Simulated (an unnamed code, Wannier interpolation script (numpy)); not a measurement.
**Strain and the Hall conductivities of LuP**

How sensitive is the Hall response of LuP to the lattice?

Main program and level: unnamed code; LDA, plane waves, spinors with spin–orbit coupling; Wannier interpolation.

Report form: the programs' logs are mostly left out.

**1. The structure**

It takes space group Fm-3m (No. 225, cubic). The conventional cell has a = 5.524 Å, b = 5.524 Å, c = 5.524 Å, α = 90.00°, β = 90.00°, γ = 90.00°. Nearest to Lu lie 6 P at 2.76 Å. Nearest to P lie 6 Lu at 2.76 Å. Farther neighbours are not listed.

The cell is taken from the Materials Project. The cell comes from a database of computed structures and need not be a phase that has been made.

**2. SCF on spinors, the unnamed code**

Without spin–orbit coupling the spin Hall conductivity of a non-magnetic crystal vanishes, so the run uses two-component states. It also sets the energy scale for the windows of the Wannier step. A path through the zone is solved too, as a test for the model.

File input.yaml:

```yaml
crystal:
  lattice:
    - [0.0, 2.7618574834, 2.7618574834]
    - [2.7618574834, 0.0, 2.7618574834]
    - [2.7618574834, 2.7618574834, 0.0]
  atoms:
    - { symbol: Lu, position: [0.0, 0.0, 0.0] }
    - { symbol: P, position: [0.5, 0.5, 0.5] }
kpoints:
  mp_grid: { grid: [7, 7, 7] }
  band_path:
    path:
      - [0.0, 0.0, 0.0]
      - [0.5, 0.0, 0.5]
      - [0.625, 0.25, 0.625]
      - [0.375, 0.375, 0.75]
      - [0.0, 0.0, 0.0]
      - [0.5, 0.5, 0.5]
    npoints: 15
scf:
  occupations: { method: fermi_dirac, width: 0.05 }
  n_extra_bands: 20
  max_iter: 120
hamiltonian:
  xc: lda
magnetization:
  noncollinear: true
  spin_orbit: true
output:
  write_bands: true
  eigenvalues: true
checkpoint:
  write: ck
```

Command:

```
$ dft run input.yaml --threads 4 --pin off --max-ram 9216MiB --backend cpu --events-out ev --progress --plain --runs-dir out
```

Run time: 7.8 s. Hardware: 4 threads of Intel Xeon Platinum 8488C (Sapphire Rapids), shared host; peak memory 0.57 GiB.

Numbers from this step:

| Quantity | Value |
| --- | --- |
| Fermi energy | 12.15 eV |

The run, held to time reversal, converged; its Fermi energy lies at 12.15 eV on this program's zero.

**3. Wannier functions**

The dense sums are done on a tight-binding model made from this coarse mesh. The frozen window covers the Fermi energy, where the model has to be best; the outer window reaches high to give the trial orbitals states to project on.

Trial orbitals: Lu 6s, Lu 6p, Lu 5d, Lu 4f, P 3s and P 3p (40 spinor functions). The windows are counted from the Fermi energy of the run before: outer to 32.6 eV above it, frozen to 3.0 eV.

input.yaml, the sections that differ from step 2:

```yaml
kpoints:
  mp_grid: { grid: [7, 7, 7] }
checkpoint:
  read: ck
output:
  wannier:
    kmesh: [4, 4, 4]
    projections:
      - { species: Lu, l: s, shell: 6 }
      - { species: Lu, l: p, shell: 6 }
      - { species: Lu, l: d, shell: 5 }
      - { species: Lu, l: f, shell: 4 }
      - { species: P, l: s, shell: 3 }
      - { species: P, l: p, shell: 3 }
    seedname: w
    disentanglement: { window: [1.06, 44.76], frozen_window: [1.06, 15.15] }
# crystal, scf, hamiltonian, magnetization: as in step 2
```

The job ended after 8.4 s (4 threads; peak memory 0.64 GiB).

The run warns that some states missed the solver's threshold; the test on the path below shows whether that reached the model.

The run wrote the overlaps, projections and energies for the next step.

**4. Berry-phase sums**

Now the model is summed over the zone. Several meshes show the convergence; the finer ones use the symmetry of the state to skip equivalent points.

A script picks the subspace from the projections, lowers the spread by a short descent, and takes spin and orbital operators from the orthonormalised projections. Pairs of states closer than 0.02 eV are damped in the spin and orbital sums (the key broadening serves the optics alone). Meshes are rounded to multiples of the Wannier mesh, and the results are averaged over the point group, which imposes its zeros and equalities. The tops of the windows are set anew from the energies on the Wannier mesh. The key l_leaves_out drops the listed p shells from the orbital operator. 

File berry.in:

```
seed = w
model = projections
fermi_energy = 12.14858
temperature = 300
threads = 4
electrons = 22
meshes = 24 24 24  52 52 52  80 80 80
reduce_mesh = true
outer_window = 1.06 41.46
frozen_window = 1.06 15.15
subspace_iterations = 15
spread_steps = 150
start = atomic
l_leaves_out = 2  # p shells of the metals
broadening = 0.2
bands_file = bands.tsv
path = 0 0 0  0.5 0 0.5  0.625 0.25 0.625  0.375 0.375 0.75  0 0 0  0.5 0.5 0.5
check_window = 1.5
```

Command:

```
$ python berry.py berry.in
```

Elapsed: 63 s, on 4 threads; peak memory 0.43 GiB; 3.6 min of CPU time.

The model misses the run's bands near the Fermi energy by more than 50 meV r.m.s. or 400 meV, so its sums are not taken as properties.

Read from the output:

```yaml
least_singular_value_of_the_projections: 0.1040
miss_along_the_path_near_the_fermi_energy_r_m_s: 0.05271 eV
miss_along_the_path_near_the_fermi_energy_largest: 0.2663 eV
```

**5. The state with spin–orbit coupling, the unnamed code**

The cell is changed (volume strain -0.060, counted from the unstrained cell), and the chain is run anew.

The cell differs from the one that the last finished run ended in (a 3.906 → 3.826 Å, b 3.906 → 3.826 Å, c 3.906 → 3.826 Å).

input.yaml, the sections that differ from step 3:

```yaml
crystal:
  lattice:
    - [0.0, 2.70547722, 2.70547722]
    - [2.70547722, 0.0, 2.70547722]
    - [2.70547722, 2.70547722, 0.0]
  atoms:
    - { symbol: Lu, position: [0.0, 0.0, 0.0] }
    - { symbol: P, position: [0.5, 0.5, 0.5] }
kpoints:
  mp_grid: { grid: [7, 7, 7] }
  band_path:
    path:
      - [0.0, 0.0, 0.0]
      - [0.5, 0.0, 0.5]
      - [0.625, 0.25, 0.625]
      - [0.375, 0.375, 0.75]
      - [0.0, 0.0, 0.0]
      - [0.5, 0.5, 0.5]
    npoints: 15
output:
  write_bands: true
  eigenvalues: true
checkpoint:
  write: ck
# scf, hamiltonian, magnetization: as in step 3
```

Command:

```
$ dft run input.yaml --threads 4 --pin off --max-ram 9216MiB --backend cpu --events-out ev --progress --plain --runs-dir out
```

Wall time 7.1 s (4 threads); peak memory 0.56 GiB.

Numbers from this step:

```yaml
fermi_energy: 13.06 eV
```

The run, held to time reversal, converged; its Fermi energy lies at 13.06 eV on this program's zero.

**6. Overlaps and projections**

The Wannier step is made anew for this run.

Trial orbitals: Lu 6s, Lu 6p, Lu 5d, Lu 4f, P 3s and P 3p (40 spinor functions). The windows are counted from the Fermi energy of the run before: outer to 34.0 eV above it, frozen to 3.0 eV.

input.yaml, the sections that differ from step 5:

```yaml
kpoints:
  mp_grid: { grid: [7, 7, 7] }
checkpoint:
  read: ck
output:
  wannier:
    kmesh: [5, 5, 5]
    projections:
      - { species: Lu, l: s, shell: 6 }
      - { species: Lu, l: p, shell: 6 }
      - { species: Lu, l: d, shell: 5 }
      - { species: Lu, l: f, shell: 4 }
      - { species: P, l: s, shell: 3 }
      - { species: P, l: p, shell: 3 }
    seedname: w
    disentanglement:
      window: [1.73, 47.05]
      frozen_window: [1.73, 16.06]
      conv_tol: 1.0e-07
      mix: 0.5
    minimise: true
    conv_tol: 1.0e-05
    max_iter: 1500
    write_tb: true
# crystal, scf, hamiltonian, magnetization: as in step 5
```

Elapsed: 27 s, on 4 threads; peak memory 0.78 GiB; 75 s of CPU time.

This step gave:

| Property | Result |
| --- | --- |
| gauge-invariant spread | 29.09 Å² |
| total spread | 36.09 Å² |
| line searches of the spread | 66 |
| subspace iterations | 128 |
| mean miss of frozen states between mesh points | 0.01222 eV |

The run warns that some states missed the solver's threshold; the test on the path below shows whether that reached the model.

**7. Berry-phase sums**

The script again builds its own model from the overlaps and sums it.

File berry.in:

```
seed = w
model = projections
fermi_energy = 13.06323
temperature = 300
threads = 4
electrons = 22
meshes = 25 25 25  55 55 55  80 80 80
reduce_mesh = true
outer_window = 1.73 43.61
frozen_window = 1.73 16.06
subspace_iterations = 15
spread_steps = 150
start = atomic
broadening = 0.2
bands_file = bands.tsv
path = 0 0 0  0.5 0 0.5  0.625 0.25 0.625  0.375 0.375 0.75  0 0 0  0.5 0.5 0.5
check_window = 1.5
```

Command:

```
$ python berry.py berry.in
```

Wall time 78 s (4 threads); peak memory 0.64 GiB; 4 min of CPU time.

Counting electrons on the dense mesh moves the Fermi energy by +105 meV from the typed one; the mesh and smearing of the self-consistent run and the miss of the model all enter. All sums of the script use the moved value.

The model follows the run's bands within 1.5 eV of the Fermi energy to 23 meV r.m.s. and 76 meV at worst, inside the 50 and 400 meV that were set as limits.

On the meshes from coarse to fine the spin Hall component z:xy at 300 K reads -49, -50 and -50 (hbar/e) S/cm. The last step changes it by under 1 %, so at the Fermi energy the sum has settled for this model.

**8. Self-consistent run, the unnamed code**

The cell is changed (axial strain -0.040, counted from the unstrained cell), and the chain is run anew.

The cell differs from the one that the last finished run ended in (a 3.826 → 3.870 Å, b 3.826 → 3.870 Å, c 3.826 → 3.986 Å, α 60.0 → 59.0°, β 60.0 → 59.0°, γ 60.0 → 62.0°).

input.yaml, the sections that differ from step 6:

```yaml
crystal:
  lattice:
    - [0.0, 2.81880899, 2.65138318]
    - [2.81880899, 0.0, 2.65138318]
    - [2.81880899, 2.81880899, 0.0]
  atoms:
    - { symbol: Lu, position: [0.0, 0.0, 0.0] }
    - { symbol: P, position: [0.5, 0.5, 0.5] }
kpoints:
  mp_grid: { grid: [7, 7, 7] }
  band_path:
    path:
      - [0.0, 0.0, 0.0]
      - [0.0, 0.5, 0.5]
      - [0.25, 0.75, 0.5]
      - [0.0, 0.5, 0.0]
      - [0.0, 0.0, 0.0]
      - [0.5, 0.5, 0.0]
    npoints: 15
output:
  write_bands: true
  eigenvalues: true
checkpoint:
  write: ck
# scf, hamiltonian, magnetization: as in step 6
```

Command:

```
$ dft run input.yaml --threads 4 --pin off --max-ram 9216MiB --backend cpu --events-out ev --progress --plain --runs-dir out
```

Wall time 7.8 s (4 threads); peak memory 0.61 GiB.

This step gave:

* Fermi energy: 12.19 eV

The run, held to time reversal, converged; its Fermi energy lies at 12.19 eV on this program's zero.

**9. Overlaps and projections**

Trial orbitals: Lu 6s, Lu 6p, Lu 5d, Lu 4f, P 3s and P 3p (40 spinor functions). The windows are counted from the Fermi energy of the run before: outer to 32.6 eV above it, frozen to 3.0 eV.

input.yaml, the sections that differ from step 8:

```yaml
kpoints:
  mp_grid: { grid: [7, 7, 7] }
checkpoint:
  read: ck
output:
  wannier:
    kmesh: [4, 4, 4]
    projections:
      - { species: Lu, l: s, shell: 6 }
      - { species: Lu, l: p, shell: 6 }
      - { species: Lu, l: d, shell: 5 }
      - { species: Lu, l: f, shell: 4 }
      - { species: P, l: s, shell: 3 }
      - { species: P, l: p, shell: 3 }
    seedname: w
    disentanglement: { window: [1.05, 44.81], frozen_window: [1.05, 15.19] }
# crystal, scf, hamiltonian, magnetization: as in step 8
```

It took 11 s on 4 threads; peak memory 0.68 GiB.

The run warns that some states missed the solver's threshold; the test on the path below shows whether that reached the model.

The run wrote the overlaps, projections and energies for the next step.

**10. Interpolation on dense meshes**

File berry.in:

```
seed = w
model = projections
fermi_energy = 12.19195
temperature = 300
threads = 4
electrons = 22
meshes = 16 16 16  36 36 36  56 56 56
reduce_mesh = true
outer_window = 1.05 41.56
frozen_window = 1.05 15.19
subspace_iterations = 15
spread_steps = 150
start = atomic
broadening = 0.05
bands_file = bands.tsv
path = 0 0 0  -0 0.5 0.5  0.25 0.75 0.5  0 0.5 -0  0 0 0  0.5 0.5 -0
check_window = 1.5
```

Command:

```
$ python berry.py berry.in
```

It took 51 s on 4 threads; peak memory 0.45 GiB.

Counting electrons on the dense mesh moves the Fermi energy by +54 meV from the typed one; the mesh and smearing of the self-consistent run and the miss of the model all enter. All sums of the script use the moved value.

The model follows the run's bands within 1.5 eV of the Fermi energy to 38 meV r.m.s. and 200 meV at worst, inside the 50 and 400 meV that were set as limits.

On the meshes from coarse to fine the spin Hall component z:xy at 300 K reads -8, -6 and -8 (hbar/e) S/cm. The value is small, and the last step changes it by about 2.

**11. The runs together**

| run | spin Hall conductivity ((hbar/e) S/cm) | miss along the path near the Fermi energy, r.m.s. (eV) | core-minutes |
| --- | --- | --- | --- |
| volume strain -0.060 | -50 | 0.0226 | 7.5 |
| axial strain -0.040 | -8 | 0.0380 | 4.7 |

The runs together, line z:xy. Table of spin Hall conductivity, z:xy by shift of the Fermi energy, zero at the neutral filling; values in (hbar/e) S/cm:

| shift of the Fermi energy (eV) | volume strain -0.060 | axial strain -0.040 |
| --- | --- | --- |
| -1.50 | -68.2 | -128 |
| -1.40 | -65.3 | -136 |
| -1.30 | -70.9 | -163 |
| -1.20 | -86.4 | -206 |
| -1.10 | -114 | -248 |
| -1.00 | -158 | -204 |
| -0.90 | -224 | -93.5 |
| -0.80 | -302 | -17.5 |
| -0.65 | -431 | -2.6 |
| -0.55 | -422 | -18.3 |
| -0.45 | -315 | -39.1 |
| -0.35 | -199 | -24.5 |
| -0.25 | -126 | -22.5 |
| -0.15 | -85.8 | -16.8 |
| -0.05 | -60 | -9.6 |
| 0.00 | -49.7 | -7.6 |
| 0.05 | -41.3 | -3.5 |
| 0.15 | -26.9 | 2.9 |
| 0.25 | -15.7 | 9.2 |
| 0.35 | -8.4 | 2.9 |
| 0.45 | -6.2 | -11.4 |
| 0.55 | -12.2 | -29.1 |
| 0.65 | -25.4 | -33.6 |
| 0.80 | -42.7 | -35.7 |
| 0.90 | -46.4 | -37 |
| 1.00 | -46.9 | -38.5 |
| 1.10 | -47.9 | -40.2 |
| 1.20 | -49.6 | -41.3 |
| 1.30 | -52 | -29.4 |
| 1.40 | -52.4 | 4.9 |
| 1.50 | -38.5 | 14.1 |

The three components z:xy, x:yz and y:zx, in (ħ/e) S/cm:

| run | z:xy | x:yz | y:zx |
| --- | --- | --- | --- |
| volume strain -0.060 | -50 | -50 | -50 |
| axial strain -0.040 | -8 | -24 | -4 |

**12. What came out**

```
spin Hall conductivity z:xy, volume strain -0.060 : -50 (hbar/e) S/cm
spin Hall conductivity z:xy, axial strain -0.040  : -8 (hbar/e) S/cm
```

**Reading.** The component that moves most, y:zx, spans -50 to -4 (ħ/e) S/cm over the 2 runs whose values stand, and z:xy spans -50 to -8. Atoms moved with the cell and were not relaxed. Some of the Wannier steps also ran the program's own minimisation, which adds to their cost and isn't used in the sums. Axial strain changes the main axis by the stated share at fixed volume. Only the intrinsic part is computed; wherever there are carriers, scattering adds side-jump and skew parts of either sign. The cell comes from a database of computed structures and need not be a phase that has been made.

[Logs and program files are shortened in this print: banners, set-up blocks, solver, clock and traceback lines can be left out without a mark of their own.]

[Logs are printed without paths, hosts, clocks, repeated set-up lines and the standing remarks that a program may print on its own settings, such as how far it seeks lower states.]

[Hosts, paths, dates, database ids (printed as entryN), source tags and the programs' standing remarks are cut or masked in the printed files.]

[Where a cell is said to come from a database of computed structures, the database is the Materials Project.]

[Lattice constants of own cells that a recipe calls measured were typed without a cited source.]
